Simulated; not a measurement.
# The complex S_H-Sr_Mg in MgH2 (Pbcn) at charge −1, part 2 of 2

One charge state (−1) of a complex in MgH2 (Pbcn), run in a cell of 72 host atoms with 1 H and 1 Mg taken out and 1 S and 1 Sr put in.

Plane-wave PAW DFT, PBEsol; relaxation and single points of a defect supercell at fixed charge in a uniform background.

So far: The structure; Relaxation, PBEsol.

### 3. Single point

Level of this step: plane-wave PAW DFT, PBEsol; single point of a charged defect supercell on the structure relaxed with PBEsol.

This run also reports how far each state near the gap is spread.

qm1.point/input.yaml reads:

```yaml
crystal:
  checkpoint: "../qm1.relax.run"
  host: checkpoint
total_charge: -1
basis:
  ecutwfc: 420
  xc_grid: 2
hamiltonian:
  xc: pbesol
kpoints:
  mp_grid: { grid: [1, 1, 1], shift: [0.25, 0.25, 0.25] }
scf:
  occupations: { method: fixed }
  max_iter: 60
output:
  forces: true
  eigenvalues: true
  charged_corrections:
    epsilon: [4.23, 4.33, 4.34]
    static_epsilon: [11.82, 11.4, 11.83]
    defect_position: [0.452128, 0.768102, 0.332547]
  eigenstates: { localisation: true }
  populations: true
  band_densities: [{ bands: [v1, v1] }, { bands: [c1, c1] }]
  write_density: true
  write_potential: true
  volumetric_format: npy
checkpoint:
  read: "../qm1.relax.run"
  write: "../qm1.point.run"
  compress: false
  write_wavefunctions: false
  write_every: 100000
```

On the command line:

```console
$ dft run input.yaml --threads 2 --pin off --max-ram 3768MiB --backend cpu --events-out ev --progress --plain --runs-dir out
```

Numbers of over 12 decimals in the logs are rounded to 6 here.

The log of the run:

```text
[...]
crystal.checkpoint: the structure is that of <dir>, a `relax` run, at its step 11: its result, under pbesol at a charge of -1 e; 72 atoms read, 0 with a starting moment; crystal.structure_sha256 for this input is
[...]
Crystal: 72 atoms, lattice volume = 709.006 Å³
Basis set: ecut = 420 eV, 13899 PW (Γ), exchange–correlation on 144×96×144 points (8 copies of the dense FFT grid, shifted against one another)
Bands: 219, of which v1, the nominal top of the filled ones, is band 147 counted from 1 (146 counted from 0)
Symmetry: 1 space group operations
[...]
k-points: 1
[...]
SCF iter   1: F=—  HF=-49098.387748 eV  |F-HF|=—  |Δ(HF+E_count)|=         —  Δρ=1.14e-6  dr2=1.30e-8  ethr=1.39e-11  ⟨swp⟩=3.0  Hψ=508  notcnv=0
[...]
SCF iter   2: F=-49098.387748 eV  HF=-49098.387748 eV  |F-HF|=1.13e-9  |Δ(HF+E_count)|=  5.89e-10  Δρ=6.13e-7  dr2=3.24e-9  ethr=4.41e-12  ⟨swp⟩=7.0  Hψ=920  notcnv=0
SCF 1 converged in 2 iterations: F = -49098.387748 eV  dr2 = 3.24e-9
[...]
SCF converged after 2 iterations
Free energy (F): -49098.387748 eV
[...]
Internal energy: -49098.387748 eV  (E = F + TS)
E sigma→0 (E₀):  -49098.387748 eV
Fermi energy:    3.322173 eV
[...]
--- Forces (eV/Å), atoms counted from 1 ---
  atom   1  Mg     0.00212133     0.00224345     0.00228812
  atom   2  Mg     0.00199124    -0.00099103     0.00174535
  [... 5 atoms left out ...]
  atom   8  Mg     0.00041880     0.00256609    -0.00565616
  [... 2 atoms left out ...]
  atom  11  Sr    -0.00126177     0.00319218     0.00114224
  [... 5 atoms left out ...]
  atom  17  H      0.00067773     0.00073524     0.00143419
  [... 7 atoms left out ...]
  atom  25  H     -0.00274435     0.00054604     0.00226528
  atom  26  H      0.00147719     0.00352216    -0.00289966
  [... 5 atoms left out ...]
  atom  32  H      0.00308351    -0.00044255    -0.00269227
  [... 2 atoms left out ...]
  atom  35  S      0.00682110    -0.00615310     0.00830562
  [... 23 atoms left out ...]
  atom  59  H      0.00230002     0.00060134    -0.00035927
  [... 5 atoms left out ...]
  atom  65  H      0.00124250     0.00122621    -0.00002372
  [... 7 atoms left out ...]
  max |Σ_I F_I| component: 1.03e-5 eV/Å
[...]
F Makov-Payne    = n/a  (the rows are of the electrons' constant alone; dft place-levels tells what screens the charge)
[...]
--- Band table (eV) ---
[...]
--- Löwdin populations: 72 sites ---
  site symbol       q [e]
     0     Mg      8.5613
     1     Mg      8.5805
  [... 5 atoms left out ...]
     7     Mg      8.5798
  [... 2 atoms left out ...]
    10     Sr      8.4231
  [... 5 atoms left out ...]
    16      H      1.6447
  [... 7 atoms left out ...]
    24      H      1.6664
    25      H      1.6708
  [... 5 atoms left out ...]
    31      H      1.6639
  [... 2 atoms left out ...]
    34      S      7.3009
  [... 23 atoms left out ...]
    58      H      1.6694
  [... 5 atoms left out ...]
    64      H      1.6628
  [... 7 atoms left out ...]
  spilling = 0.008685 (of n_electrons = 294.000000)
--- Band densities, each state counted as filled ---
  window                                       electrons  max residual (eV)  cut levels
  bands: [v1, v1]                               2.000000             2.0e-9           0
  bands: [c1, c1]                               2.000000             2.7e-5           0
```

Wall time 5.8 s (2 threads of Intel Xeon 6975P-C (Granite Rapids), shared host); peak memory 1.1 GiB.

States next to the filling edge at the first k-point, on the run's own zero (eigenstates.tsv). The participation number counts the atoms that a state is spread over, of 72; bands count from 0.

```csv
spin,band,energy (eV),occupation,participation,largest share on,share
both,141,2.465,2.00,26.5,H29,0.10
both,142,2.647,2.00,29.9,H65,0.09
both,143,2.785,2.00,28.5,S35,0.08
both,144,3.001,2.00,12.9,S35,0.23
both,145,3.113,2.00,9.5,S35,0.27
both,146,3.322,2.00,7.5,H13,0.28
both,147,6.522,0.00,62.9,H31,0.03
both,148,6.620,0.00,62.4,H64,0.03
both,149,6.769,0.00,62.6,Mg40,0.03
both,150,7.052,0.00,60.3,H33,0.03
both,151,7.172,0.00,62.5,Mg10,0.03
```

Under PBEsol at one point at (¼, ¼, ¼), the highest filled state is spread over 7 of 72 atoms, and the lowest empty one, 3.20 eV above it, is spread over 63 of 72 atoms.

Löwdin populations of the atoms near the centre, and their excess over far atoms of the same element, which can also hold differences between inequivalent host sites (the log counts sites from 0):

```csv
atom,distance from the centre (Å),electrons,excess
S35,1.28,7.301,-
Sr11,1.89,8.423,-
H17,2.24,1.645,-0.027
Mg2,2.40,8.581,0.005
H65,2.43,1.663,-0.009
H25,2.67,1.666,-0.005
Mg8,2.72,8.580,0.004
H26,2.73,1.671,-0.001
```

Smooth density of the highest filled band in the ac plane at fractional y = 0.768, through the centre, with atoms of Mg and H within 0.45 Å of it.

Ten steps, logarithmic in the rise over the least value, from '0' (0.000 Å⁻³) to '9' (0.091 Å⁻³), each cell a mean:
```
66531000000001122100112211235
44421000000000111000011100123
22210000000000000000000000001
00000000000001100000000000000
00000000000011100000000000011
11110000000001100000000000111
11111000000000000000010000011
11111000000000000000010000001
00000000000000000000000000000
00001111100000011000000100000
00001123210000011000001110000
00001234310000000000011110000
00001123210111100000012200011
21000000001223221000011101222
32000000101355432100000012344
31011001321577653210000024555
31345412453688764311100034665
13577632565699865322110024554
14789862465588765322221013442
15799973354356654222221002210
14689874123123332112221001221
32467763001000000011111000123
55324442000000112111111101245
66520111000001222211111101345
```
Columns run along a (10.5 Å), rows up along c (9.8 Å). Atoms in or near the plane, at fractional coordinates: Mg at (0.90, 0.13), H at (0.79, 0.46), H at (0.25, 0.50), Mg at (0.89, 0.63), H at (0.80, 0.96), H at (0.04, 0.54), H at (0.28, 0.95).

Smooth density of the lowest empty band in the ac plane at fractional y = 0.768, through the centre, with atoms of Mg and H within 0.45 Å of it.

Values in units of 1e-3 Å⁻³, 13 rows by 16 columns, each cell a mean:
```
0.2 0.3 0.8 1.7 2.4 0.9 0.6 2.2 4.3 3.7 1.8 0.6 0.9 1.8 1.4 0.5
0.6 1.5 1.3 0.4 0.3 0.3 0.2 1.5 4.0 3.8 2.1 1.8 4.4 6.1 3.4 0.6
4.4 8.0 6.0 1.9 1.0 1.3 1.0 0.3 1.4 2.1 1.3 1.4 4.4 5.8 2.5 0.6
7.3 9.7 6.0 1.2 1.7 2.8 2.6 1.3 1.1 2.2 2.0 0.7 1.2 2.0 0.7 2.4
5.5 5.9 3.2 0.6 2.0 3.0 2.6 1.9 2.2 4.2 6.5 4.9 2.5 0.7 0.9 2.8
0.9 1.2 1.3 1.3 1.4 1.2 1.0 1.2 3.3 6.6 8.2 7.0 5.2 1.9 0.6 0.4
2.4 1.2 0.7 2.1 1.9 0.3 0.7 1.3 2.8 4.3 4.0 3.5 3.0 1.0 1.4 2.1
5.4 3.7 1.8 3.1 1.8 0.7 2.0 1.8 1.1 0.9 0.6 0.4 0.6 1.7 3.1 4.2
3.9 3.8 4.0 5.0 2.5 1.3 5.2 4.1 1.1 0.2 0.2 0.9 2.2 3.0 2.6 2.5
1.4 3.7 5.9 5.7 5.0 5.1 4.5 4.1 1.9 0.7 0.2 0.3 1.2 1.9 1.1 0.4
1.0 1.5 2.3 2.3 3.1 3.4 0.9 1.4 2.0 1.6 1.1 1.0 1.6 1.6 1.1 1.0
0.8 0.3 0.4 0.7 0.7 0.4 0.2 0.5 0.8 1.2 1.7 2.4 3.4 2.0 1.4 0.9
0.3 0.7 1.5 2.4 2.1 0.7 0.2 0.5 1.2 1.4 1.3 1.4 1.6 0.8 0.1 0.2
```
Columns run along a (10.5 Å), rows up along c (9.8 Å). Atoms in or near the plane, at fractional coordinates: Mg at (0.90, 0.13), H at (0.79, 0.46), H at (0.25, 0.50), Mg at (0.89, 0.63), H at (0.80, 0.96), H at (0.04, 0.54), H at (0.28, 0.95).

Valence density in the ac plane at fractional y = 0.768, through the centre, with atoms of Mg and H within 0.45 Å of it. It is the smooth field of the valence electrons, not physical close to the nuclei.

Ten steps, logarithmic in the rise over the least value, from '_' (0 e/Å³) to '@' (21 e/Å³), each cell a mean:
```
..............::--::__________....________..::--::..______
__..==++--....::::....____________________..::::....______
__::++**==..........____....________________......________
__..--==::______________......____________________________
________....____________........______________________....
________........__________......________......________....
________........________________________........__......__
__________....__________________________........--****--__
____________..________________......__________..**@@@@++..
......______....______________......__________..++%%%%==..
::::::..__..::::::..__________......__________....----....
::::........--==--..____________..________....::....____..
............::--::..______________________..::--::..______
____..::..........________________________..::::..________
____--++==..________....____________________....__________
____::==--..______..::::....________________________......
..____....______..::----::::..______________________......
________________..::------::..____________....______......
______......____..::------::..__________........__......__
______......____....::::::....__________........::**##==__
______......________......____________________..++@@@@##..
......________________________....______________--##%%++..
........____________________........__________....::::....
........____........________........______....::....____..
```
Columns run along a (10.5 Å), rows up along c (9.8 Å). Atoms in or near the plane, at fractional coordinates: Mg at (0.90, 0.13), H at (0.79, 0.46), H at (0.25, 0.50), Mg at (0.89, 0.63), H at (0.80, 0.96), H at (0.04, 0.54), H at (0.28, 0.95).

### 4. Results

```
charge                                                                 : −1
total moment                                                           : none, the run has no spin polarisation
energy gained in the first finished relaxation of this state as set up : 11.54 eV, from the randomly displaced start
largest displacement from the ideal sites                              : 1.01 Å
atoms nearest to the centre                                            : S 1.28, Sr 1.89, H 2.24, Mg 2.40, H 2.43, H 2.67, Mg 2.72 Å
highest filled state at the first k-point                              : spread over 7 of 72 atoms
lowest empty state at the first k-point                                : 3.20 eV above it, spread over 63 of 72 atoms
```

What this shows: At charge −1 the cell relaxes by 11.54 eV from its start (a figure that depends in part on that start) in its first finished relaxation; after the last one (PBEsol) atoms stand up to 1.01 Å from the ideal sites; at the first k-point the highest filled state is spread over 7 of 72 atoms and the lowest empty one lies 3.20 eV above it. The energy fell by 11.543 eV from the randomly displaced start; against the sites as typed, S35 ends farthest off, by 1.01 Å, once the mean shift is taken out. Keep in mind: one k-point off the zone centre stands for the whole zone; the images are only 7.0 Å apart; PBEsol makes the gap too small and tends to spread out bound carriers.

[Logs are printed without paths, hosts, clocks, repeated set-up lines and the standing remarks that a program may print on its own settings, such as how far it seeks lower states.]

[Hosts, paths, dates, database ids (printed as entryN), source tags and the programs' standing remarks are cut or masked in the printed files.]

[A defect's name tells the site on which it was built; relaxed atoms can leave that site.]

[For some hosts the program warned that the k-mesh of the response run may be too coarse for force constants and the static dielectric constant; such warnings are not shown here.]
